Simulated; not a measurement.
## Lu_Sr in SrO (Fm-3m), charge −1

How does the lattice of SrO (Fm-3m) respond to Lu_Sr at charge −1, and which states lie at the filling edge? The model is a cell of 54 host atoms with 1 Sr taken out and 1 Lu put in.

Main program and level: unnamed code; plane-wave PAW DFT, r2SCAN; relaxation and single points of a defect supercell at fixed charge in a uniform background.

### 1. The structure

The cell holds 54 atoms: 26 Sr, 27 O and 1 Lu. Its edges and angles: a = 10.947 Å, b = 10.947 Å, c = 10.947 Å, α = 60.0°, β = 60.0°, γ = 60.0°. It derives from SrO (space group Fm-3m). Nearest the centre at fractional (0.500, 0.500, 0.500): Lu27 at 0.00 Å, O30 at 2.58 Å, O36 at 2.58 Å, O52 at 2.58 Å, O48 at 2.58 Å, O46 at 2.58 Å, O34 at 2.58 Å, Sr11 at 3.65 Å. The cell carries charge −1.

As a file:

```xyz
54
Lattice="0.0000 7.7404 7.7404 7.7404 0.0000 7.7404 7.7404 7.7404 0.0000" Properties=species:S:1:pos:R:3 pbc="T T T"
Sr    2.5801    2.5801    2.5801
O     0.0000    0.0000    0.0000
Sr    5.1603    5.1603    2.5801
O     2.5801    2.5801    0.0000
Sr    7.7404    7.7404    2.5801
O     5.1603    5.1603    0.0000
Sr    5.1603    2.5801    5.1603
O     2.5801    0.0000    2.5801
Sr    7.7404    5.1603    5.1603
O     5.1603    2.5801    2.5801
Sr   10.3205    7.7404    5.1603
O     7.7404    5.1603    2.5801
Sr    7.7404    2.5801    7.7404
O     5.1603    0.0000    5.1603
Sr   10.3205    5.1603    7.7404
O     7.7404    2.5801    5.1603
Sr   12.9007    7.7404    7.7404
O    10.3205    5.1603    5.1603
Sr    2.5801    5.1603    5.1603
O     0.0000    2.5801    2.5801
Sr    5.1603    7.7404    5.1603
O     2.5801    5.1603    2.5801
Sr    7.7404   10.3205    5.1603
O     5.1603    7.7404    2.5801
Sr    5.1603    5.1603    7.7404
O     2.5801    2.5801    5.1603
Lu    7.7404    7.7404    7.7404
O     5.1603    5.1603    5.1603
Sr   10.3205   10.3205    7.7404
O     7.7404    7.7404    5.1603
Sr    7.7404    5.1603   10.3205
O     5.1603    2.5801    7.7404
Sr   10.3205    7.7404   10.3205
O     7.7404    5.1603    7.7404
Sr   12.9007   10.3205   10.3205
O    10.3205    7.7404    7.7404
Sr    2.5801    7.7404    7.7404
O     0.0000    5.1603    5.1603
Sr    5.1603   10.3205    7.7404
O     2.5801    7.7404    5.1603
Sr    7.7404   12.9007    7.7404
O     5.1603   10.3205    5.1603
Sr    5.1603    7.7404   10.3205
O     2.5801    5.1603    7.7404
Sr    7.7404   10.3205   10.3205
O     5.1603    7.7404    7.7404
Sr   10.3205   12.9007   10.3205
O     7.7404   10.3205    7.7404
Sr    7.7404    7.7404   12.9007
O     5.1603    5.1603   10.3205
Sr   10.3205   10.3205   12.9007
O     7.7404    7.7404   10.3205
Sr   12.9007   12.9007   12.9007
O    10.3205   10.3205   10.3205
```

The host's dielectric constants go in as inputs: 3.86 for the electrons alone, 21.43 with the ions, computed on the host (DFPT, PBEsol, on the r2SCAN cell), and a cell off the functional's own equilibrium shifts the ionic part.

The cell's shortest repeat is 10.9 Å.

### 2. Relaxation, r2SCAN

Random displacements of about 0.05 Å break the site symmetry at the start, so that the relaxation can reach a distorted minimum if there is one. Forces are taken at one point at (¼, ¼, ¼). The cell holds 1 electron more than the neutral one, with a uniform background that keeps it neutral on the whole.

The input, qm1.relax/input.yaml:

```yaml
crystal:
  lattice:
    - [0.0, 2.58013597, 2.58013597]
    - [2.58013597, 0.0, 2.58013597]
    - [2.58013597, 2.58013597, 0.0]
  atoms:
    - { symbol: Sr, position: [0.5, 0.5, 0.5] }
    - { symbol: O, position: [0.0, 0.0, 0.0] }
  supercell: [3, 3, 3]
  defects: [{ substitution: { at: 26, symbol: Lu } }]
total_charge: -1
basis:
  ecutwfc: 500
  xc_grid: 2
hamiltonian:
  xc: r2scan
  pseudopotentials: { kind: paw, paw: { folder: soft_1 } }
kpoints:
  mp_grid: { grid: [1, 1, 1], shift: [0.25, 0.25, 0.25] }
scf:
  occupations: { method: fixed }
  max_iter: 100
output:
  forces: true
  charged_corrections: { epsilon: 3.86, static_epsilon: 21.43 }
relax:
  f_tol: 0.02
  max_steps: 80
  random_displacement: { amplitude: 0.05, seed: 5871 }
checkpoint:
  write: "../qm1.relax.run"
  compress: false
  write_wavefunctions: true
  write_every: 100000
```

Run with:

```
> dft run input.yaml --threads 4 --pin off --max-ram 15073MiB --backend cpu --events-out ev --progress --plain --runs-dir out
```

Numbers of over 12 decimals in the logs are rounded to 6 here.

Output:

```text
[... repeated set-up lines and file paths are left out, and long positions are rounded to six places ...]
Engine: dft, aarch64-unknown-linux-gnu
Pseudopotentials: kind: paw
Pseudopotential: Sr, paw, valence charge 10, recommended cutoff 500 eV (meta_gga), soft_1/Sr.paw
Pseudopotential: O, paw, valence charge 6, recommended cutoff 500 eV (meta_gga), soft_1/O.paw
Pseudopotential: Lu, paw, valence charge 25, recommended cutoff 500 eV (meta_gga), soft_1/Lu.paw
Functional definition: r2SCAN
  parameter k0 = 0.174
  parameter k1 = 0.065
  parameter a1 = 4.9479
  exchange = r2scan_x(k0 = k0, k1 = k1, a1 = a1)
  correlation = r2scan_c
Crystal: 54 atoms, lattice volume = 927.516 Å³
Basis set: ecut = 500 eV, 23505 PW (Γ), exchange–correlation on 160×160×160 points (8 copies of the dense FFT grid, shifted against one another)
Bands: 278, of which v1, the nominal top of the filled ones, is band 224 counted from 1 (223 counted from 0)
Symmetry: 1 space group operations
k-points: 1
Non-local potential: Sr, projectors of the file, l = 0: 3, l = 1: 2, l = 2: 2
Non-local potential: O, projectors of the file, l = 0: 2, l = 1: 2, l = 2: 1
Non-local potential: Lu, projectors of the file, l = 0: 3, l = 1: 2, l = 2: 2, l = 3: 3
PAW form: soft (Blöchl's): semilocal exchange-correlation on the pseudo side does not see the compensation charge
PAW frozen core: Sr, regenerated for the run's functional (the file was generated under x = pbe(κ = 0.804, μ = 0.219515), c = pbe(β = 0.066725))
PAW frozen core: O, regenerated for the run's functional (the file was generated under x = pbe(κ = 0.804, μ = 0.219515), c = pbe(β = 0.066725))
PAW frozen core: Lu, regenerated for the run's functional (the file was generated under x = pbe(κ = 0.804, μ = 0.219515), c = pbe(β = 0.066725))
PAW one-centre angular grid: Sr, 302 points (default); XC on 160 Gauss nodes
PAW one-centre angular grid: O, 302 points (default); XC on 160 Gauss nodes
PAW one-centre angular grid: Lu, 974 points (default); XC on 160 Gauss nodes
Initial density: superposition of atomic densities (chi_scale 0.1, normalization cell, long waves kept (reshape's long-wave potential 0.10 eV rms))
Initial wavefunctions: pseudopotential atomic-orbital guess
Functional: x = r2scan, c = r2scan; τ floored in thin density (d = 2e-4 eV/Å³)
SCF iter   1: F=—  HF=-122608.551139 eV  |F-HF|=—  |Δ(HF+E_count)|=         —  Δρ=8.23e-2  dr2=4.93e1  dr2_τ=2.01e0  ethr=3.10e-3  ⟨swp⟩=7.0  Hψ=985  notcnv=0  defer=50
preconditioner: auto → Resta (q_TF=auto, 2.417 Å⁻¹)  ε∞=3.4  [insulator: Δε(μ)=0.040 eV  Ē_g=15.426 eV  n_scr=228 (ndim 8)  ℏωp=24.0 eV  f_vac=0.000  ε∞_Penn≈3.4]
SCF iter   2: F=—  HF=-122605.818966 eV  |F-HF|=—  |Δ(HF+E_count)|=    2.73e0  Δρ=3.15e-2  dr2=1.12e1  dr2_τ=1.79e0  ethr=3.10e-3  ⟨swp⟩=3.0  Hψ=588  notcnv=0  defer=52
SCF iter   3: F=—  HF=-122605.120036 eV  |F-HF|=—  |Δ(HF+E_count)|=   6.99e-1  Δρ=1.62e-2  dr2=2.79e0  dr2_τ=1.04e-1  ethr=2.50e-3  ⟨swp⟩=2.0  Hψ=392  notcnv=0  defer=51
SCF iter   4: F=—  HF=-122606.423570 eV  |F-HF|=—  |Δ(HF+E_count)|=    1.30e0  Δρ=8.91e-3  dr2=7.39e-1  dr2_τ=7.17e-2  ethr=6.22e-4  ⟨swp⟩=3.0  Hψ=529  notcnv=0  defer=52
SCF iter   5: F=—  HF=-122606.012751 eV  |F-HF|=—  |Δ(HF+E_count)|=   4.11e-1  Δρ=2.55e-3  dr2=4.21e-2  dr2_τ=4.15e-3  ethr=1.65e-4  ⟨swp⟩=5.0  Hψ=709  notcnv=0  defer=52
SCF iter   6: F=—  HF=-122606.022791 eV  |F-HF|=—  |Δ(HF+E_count)|=   1.00e-2  Δρ=9.81e-4  dr2=8.90e-3  dr2_τ=9.85e-4  ethr=9.39e-6  ⟨swp⟩=5.0  Hψ=621  notcnv=0  defer=52
SCF iter   7: F=—  HF=-122606.025268 eV  |F-HF|=—  |Δ(HF+E_count)|=   2.48e-3  Δρ=3.86e-4  dr2=1.16e-3  dr2_τ=1.60e-4  ethr=1.99e-6  ⟨swp⟩=3.0  Hψ=457  notcnv=0  defer=52
SCF iter   8: F=—  HF=-122606.025503 eV  |F-HF|=—  |Δ(HF+E_count)|=   2.36e-4  Δρ=1.29e-4  dr2=1.07e-4  dr2_τ=1.56e-5  ethr=2.60e-7  ⟨swp⟩=4.0  Hψ=456  notcnv=0  defer=52
SCF iter   9: F=—  HF=-122606.025556 eV  |F-HF|=—  |Δ(HF+E_count)|=   5.30e-5  Δρ=5.74e-5  dr2=2.77e-5  dr2_τ=3.47e-6  ethr=2.39e-8  ⟨swp⟩=3.0  Hψ=453  notcnv=0  defer=52
SCF iter  10: F=-122606.025555 eV  HF=-122606.025556 eV  |F-HF|=1.14e-6  |Δ(HF+E_count)|=   5.93e-7  Δρ=1.58e-5  dr2=2.77e-6  dr2_τ=2.18e-7  ethr=2.23e-9  ⟨swp⟩=9.0  Hψ=1047  notcnv=0
SCF 1 converged in 10 iterations: F = -122606.025555 eV  dr2 = 2.77e-6
  greatest PAW one-centre occupation: 0.997 electrons in one spin orbital (limit 2), on the Lu atom at site 26 (counted from 0), in its partial waves of l = 0
relax step   1: F+E_penalty+E_count = -122606.02555475 eV  Δ(F+E_penalty+E_count) = +0.000e0 eV  max|allowed force component| = 1.403e0 eV/Å  Δτ_max = 0.0000 Å  (10 SCF iters, dr2 threshold 1.00e-5 eV, accepted)
[... the SCF cycles and remarks between the steps are left out from here to the last step ...]
relax step   2: F+E_penalty+E_count = -122607.34522646 eV  Δ(F+E_penalty+E_count) = -1.320e0 eV  max|allowed force component| = 8.127e-1 eV/Å  Δτ_max = 0.1950 Å  (8 SCF iters, dr2 threshold 1.00e-4 eV, accepted)
relax step   3: F+E_penalty+E_count = -122607.50410435 eV  Δ(F+E_penalty+E_count) = -1.589e-1 eV  max|allowed force component| = 1.099e0 eV/Å  Δτ_max = 0.1904 Å  (7 SCF iters, dr2 threshold 4.13e-5 eV, accepted)
relax step   4: F+E_penalty+E_count = -122607.73566440 eV  Δ(F+E_penalty+E_count) = -2.316e-1 eV  max|allowed force component| = 4.943e-2 eV/Å  Δτ_max = 0.1139 Å  (6 SCF iters, dr2 threshold 1.00e-4 eV, accepted)
relax step   5: F+E_penalty+E_count = -122607.73567184 eV  Δ(F+E_penalty+E_count) = -7.438e-6 eV  max|allowed force component| = 4.904e-2 eV/Å  Δτ_max = 0.0000 Å  (5 SCF iters, accepted)
relax step   6: F+E_penalty+E_count = -122607.72625285 eV  Δ(F+E_penalty+E_count) = +9.419e-3 eV  max|allowed force component| = 1.414e-1 eV/Å  Δτ_max = 0.0319 Å  (9 SCF iters, rejected (line search))
relax step   7: F+E_penalty+E_count = -122607.74040801 eV  Δ(F+E_penalty+E_count) = -4.736e-3 eV  max|allowed force component| = 2.401e-2 eV/Å  Δτ_max = 0.0129 Å  (8 SCF iters, accepted)
relax step   8: F+E_penalty+E_count = -122607.74114193 eV  Δ(F+E_penalty+E_count) = -7.339e-4 eV  max|allowed force component| = 7.466e-2 eV/Å  Δτ_max = 0.0169 Å  (8 SCF iters, accepted)
relax step   9: F+E_penalty+E_count = -122607.74461690 eV  Δ(F+E_penalty+E_count) = -3.475e-3 eV  max|allowed force component| = 3.296e-2 eV/Å  Δτ_max = 0.0081 Å  (5 SCF iters, dr2 threshold 1.34e-6 eV, accepted)
relax step  10: F+E_penalty+E_count = -122607.74540634 eV  Δ(F+E_penalty+E_count) = -7.894e-4 eV  max|allowed force component| = 5.214e-2 eV/Å  Δτ_max = 0.0153 Å  (8 SCF iters, accepted)
relax step  11: F+E_penalty+E_count = -122607.74609077 eV  Δ(F+E_penalty+E_count) = -6.844e-4 eV  max|allowed force component| = 3.627e-2 eV/Å  Δτ_max = 0.0106 Å  (6 SCF iters, dr2 threshold 5.30e-7 eV, accepted)
relax step  12: F+E_penalty+E_count = -122607.74685852 eV  Δ(F+E_penalty+E_count) = -7.678e-4 eV  max|allowed force component| = 4.045e-2 eV/Å  Δτ_max = 0.0140 Å  (6 SCF iters, dr2 threshold 6.37e-7 eV, accepted)
relax step  13: F+E_penalty+E_count = -122607.74855600 eV  Δ(F+E_penalty+E_count) = -1.697e-3 eV  max|allowed force component| = 7.840e-3 eV/Å  Δτ_max = 0.0067 Å  (5 SCF iters, dr2 threshold 7.92e-7 eV, accepted)
iter 1 solved again at ethr=1.42e-10 eV; its pass at ethr=3.10e-3 eV (dr2=6.37e-7 eV) is discarded
SCF iter   1: F=—  HF=-122607.748556 eV  |F-HF|=—  |Δ(HF+E_count)|=         —  Δρ=7.73e-6  dr2=6.36e-7  dr2_τ=1.23e-7  ethr=1.42e-10  ⟨swp⟩=1.0  Hψ=685  notcnv=0  defer=51
SCF iter   2: F=—  HF=-122607.748556 eV  |F-HF|=—  |Δ(HF+E_count)|=   7.75e-8  Δρ=4.70e-6  dr2=2.58e-7  dr2_τ=9.60e-9  ethr=1.42e-10  ⟨swp⟩=2.0  Hψ=457  notcnv=0  defer=51
SCF iter   3: F=—  HF=-122607.748556 eV  |F-HF|=—  |Δ(HF+E_count)|=   8.82e-8  Δρ=3.08e-6  dr2=8.68e-8  dr2_τ=7.60e-9  ethr=2.23e-11  ⟨swp⟩=3.0  Hψ=1051  notcnv=0
SCF iter   4: F=-122607.748556 eV  HF=-122607.748556 eV  |F-HF|=5.81e-9  |Δ(HF+E_count)|=   3.25e-8  Δρ=8.64e-7  dr2=5.96e-9  dr2_τ=6.56e-10  ethr=1.94e-11  ⟨swp⟩=5.0  Hψ=907  notcnv=0
SCF 14 converged in 4 iterations: F = -122607.748556 eV  dr2 = 5.96e-9
relax step  14: F+E_penalty+E_count = -122607.74855615 eV  Δ(F+E_penalty+E_count) = -1.478e-7 eV  max|allowed force component| = 8.005e-3 eV/Å  Δτ_max = 0.0000 Å  (4 SCF iters, accepted)
NSCF: frozen V_eff on 1 k-points
the band table was solved once a step of the walk had ended and its energy, with any forces and stress, was formed, with the checks that follow a solve (1464 applications of the Hamiltonian). They found nothing against the state; [...]
iter 1 solved again at ethr=1.36e-12 eV; its pass at ethr=3.10e-3 eV (dr2=6.08e-9 eV) is discarded
SCF iter   1: F=—  HF=-122607.748556 eV  |F-HF|=—  |Δ(HF+E_count)|=         —  Δρ=8.65e-7  dr2=5.95e-9  dr2_τ=6.57e-10  ethr=1.36e-12  ⟨swp⟩=2.0  Hψ=982  notcnv=0
SCF iter   2: F=-122607.748556 eV  HF=-122607.748556 eV  |F-HF|=1.57e-9  |Δ(HF+E_count)|=  8.73e-10  Δρ=3.96e-7  dr2=1.37e-9  dr2_τ=1.74e-10  ethr=1.33e-12  ⟨swp⟩=4.0  Hψ=808  notcnv=0
SCF 15 converged in 2 iterations: F = -122607.748556 eV  dr2 = 1.37e-9
NSCF: frozen V_eff on 1 k-points
the band table was solved once a step of the walk had ended and its energy, with any forces and stress, was formed, with the checks that follow a solve (982 applications of the Hamiltonian). They found nothing against the state; [...]
SCF converged after 2 iterations
Free energy (F): -122607.748556 eV
Harris-Foulkes:  -122607.748556 eV  (|F-HF|=1.57e-9)
Internal energy: -122607.748556 eV  (E = F + TS)
E sigma→0 (E₀):  -122607.748556 eV
Fermi energy:    11.790611 eV
--- Per-component energies (eV) ---
  E_band       = -1890.237844
  E_kinetic    = 11146.543560
  E_local      = -32630.576027  (includes V_loc(G=0)·N_el)
  E_nonlocal   = 8110.739302
  E_hartree    = 10331.753108
  E_xc         = -6475.267900
  E_vxc        = -7571.179791  (∫ρ·V_xc dr)
  E_paw        = -82374.301858  (= ΣΔE_a)
  E_vpaw       = -2043.528176  (= ΣTr[D̂ρ^β])
  E_aug_tail   = 0.007318  (compensation charges beyond the density's cutoff)
  E_vtau       = 434.248266  (kinetic-family band-sum trace: ∫τ·v_τ [+ j·A + Jᵃ·Aᵃ] dr)
  E_ewald      = -30712.659812
  E_core_change = -3.986247  (= ΣΔE_core)
  E_smearing   = -0.000000  (= −TS)
  E_closure    = 0.000000  (closes the sum)
  E_deformation_potential = -18.635806  (in the stress; not in F)
  Σ components = -122607.748556   (vs F -122607.748556, Δ=0.00e0)
--- Forces (eV/Å), atoms counted from 1 ---
  atom   1  Sr    -0.00118218     0.00630658    -0.00202174
  atom   2  O     -0.00171928    -0.00090684     0.00127595
  [... 6 atoms left out ...]
  atom   9  Sr     0.00047018     0.00069403     0.00032246
  [... 1 atom left out ...]
  atom  11  Sr     0.00110887     0.00008941     0.00526417
  [... 3 atoms left out ...]
  atom  15  Sr    -0.00237622    -0.00180024    -0.00269346
  [... 11 atoms left out ...]
  atom  27  Lu     0.00000309    -0.00104127     0.00533113
  [... 2 atoms left out ...]
  atom  30  O     -0.00164992     0.00125936    -0.00185436
  [... 3 atoms left out ...]
  atom  34  O     -0.00139944    -0.00011618     0.00171748
  [... 1 atom left out ...]
  atom  36  O      0.00172775    -0.00022343     0.00202162
  [... 9 atoms left out ...]
  atom  46  O      0.00166767     0.00317167    -0.00380587
  [... 1 atom left out ...]
  atom  48  O     -0.00335808     0.00064980    -0.00170232
  [... 3 atoms left out ...]
  atom  52  O      0.00482924    -0.00263141    -0.00418216
  [... 2 atoms left out ...]
  max |Σ_I F_I| component: 3.02e-4 eV/Å
--- Charged-cell corrections in eV (Makov–Payne, q = -1.000 e, ε = 21.430) ---
  F (periodic)     = -122607.748556  (uncorrected; the corrections below are reported, never added to it)
  E_corr1          = +0.099502  (monopole, q²α_M/2εL)
  F Makov-Payne    = -122607.649054  (F + E_corr1; no measured alignment; for a localised charge, not one spread in a band: unchecked)
  no potential alignment in this run, which stands beside a crystal: run the host's input off dft write-host-input, and read the two finished runs by dft place-levels (neither reads a slab, a wire or a sheet, whose cell leaves a vacuum)
--- Band table (eV) ---
  k-point 0: bands = ["-47.1080", "-25.8515", "-25.8032", "-25.8006", [... 270 left out ...] "15.5173", "15.5280", "15.5863", "15.9426"]
--- Relaxed structure (14 steps of the walk, 13 accepted, 0 SCFs on fresh bases) ---
  F+E_penalty+E_count = -122607.74855615 eV   max|allowed force component| = 8.005e-3 eV/Å
  atoms:
    - { symbol: Sr, position: [0.166680, 0.167381, 0.166539] }
    - { symbol: O, position: [-0.000171, 0.000425, -0.000161] }
    [... 6 atoms left out ...]
    - { symbol: Sr, position: [0.167089, 0.499637, 0.501542] }
    [... 1 atom left out ...]
    - { symbol: Sr, position: [0.167631, 0.500395, 0.831983] }
    [... 3 atoms left out ...]
    - { symbol: Sr, position: [0.167751, 0.832667, 0.499694] }
    [... 11 atoms left out ...]
    - { symbol: Lu, position: [0.499825, 0.500446, 0.499755] }
    [... 2 atoms left out ...]
    - { symbol: O, position: [0.350319, 0.349316, 0.649854] }
    [... 3 atoms left out ...]
    - { symbol: O, position: [0.348589, 0.650574, 0.350242] }
    [... 1 atom left out ...]
    - { symbol: O, position: [0.349702, 0.651653, 0.649283] }
    [... 9 atoms left out ...]
    - { symbol: O, position: [0.650076, 0.350960, 0.348328] }
    [... 1 atom left out ...]
    - { symbol: O, position: [0.649324, 0.350405, 0.650962] }
    [... 3 atoms left out ...]
    - { symbol: O, position: [0.651309, 0.649995, 0.349471] }
    [... 2 atoms left out ...]
```

Run time: 4.1 min. Hardware: 4 threads of Arm Neoverse V2, shared host; peak memory 2.3 GiB; 16 min of CPU time.

Step by step:

| step | energy less that of the first step (eV) | largest force component (eV/Å) |
| --- | --- | --- |
| 1 | 0.0000 | 1.4034 |
| 2 | -1.3197 | 0.8127 |
| 3 | -1.4785 | 1.0990 |
| 4 | -1.7101 | 0.0494 |
| 5 | -1.7101 | 0.0490 |
| 6 | -1.7007 | 0.1414 |
| 7 | -1.7149 | 0.0240 |
| 8 | -1.7156 | 0.0747 |
| 9 | -1.7191 | 0.0330 |
| 10 | -1.7199 | 0.0521 |
| 11 | -1.7205 | 0.0363 |
| 12 | -1.7213 | 0.0404 |
| 13 | -1.7230 | 0.0078 |
| 14 | -1.7230 | 0.0080 |

Relaxation step 6 was tried and not accepted.

The atoms that moved most (Å, from the sites as typed, ahead of the random displacement, the mean shift of all atoms taken out):

| atom | dx | dy | dz | length |
| --- | --- | --- | --- | --- |
| O30 | -0.008 | 0.004 | 0.253 | 0.253 |
| O48 | 0.009 | -0.253 | -0.004 | 0.253 |
| O36 | -0.252 | -0.005 | 0.008 | 0.253 |
| O34 | 0.005 | 0.252 | -0.009 | 0.252 |
| O46 | 0.251 | -0.009 | 0.006 | 0.251 |
| O52 | -0.006 | 0.009 | -0.250 | 0.251 |
| O6 | -0.004 | 0.021 | -0.008 | 0.022 |
| O14 | 0.020 | -0.008 | -0.003 | 0.022 |

The largest force component ends at 0.0080 eV/Å, within the tolerance of 0.02 eV/Å. The energy fell by 1.72 eV, counted from the randomly displaced start.

Neighbours of Lu27 at the end:

| atom | distance (Å) |
| --- | --- |
| O30 | 2.327 |
| O48 | 2.328 |
| O36 | 2.328 |
| O34 | 2.328 |
| O46 | 2.329 |
| O52 | 2.330 |
| Sr23 | 3.636 |
| Sr15 | 3.636 |
| Sr31 | 3.636 |
| Sr11 | 3.637 |
| Sr39 | 3.637 |
| Sr45 | 3.637 |
| Sr43 | 3.637 |
| Sr9 | 3.637 |
| Sr21 | 3.637 |
| Sr25 | 3.637 |

[end of part 1 of 2]

[Logs are printed without paths, hosts, clocks, repeated set-up lines and the standing remarks that a program may print on its own settings, such as how far it seeks lower states.]

[Hosts, paths, dates, database ids (printed as entryN), source tags and the programs' standing remarks are cut or masked in the printed files.]

[A defect's name tells the site on which it was built; relaxed atoms can leave that site.]

[For some hosts the program warned that the k-mesh of the response run may be too coarse for force constants and the static dielectric constant; such warnings are not shown here.]
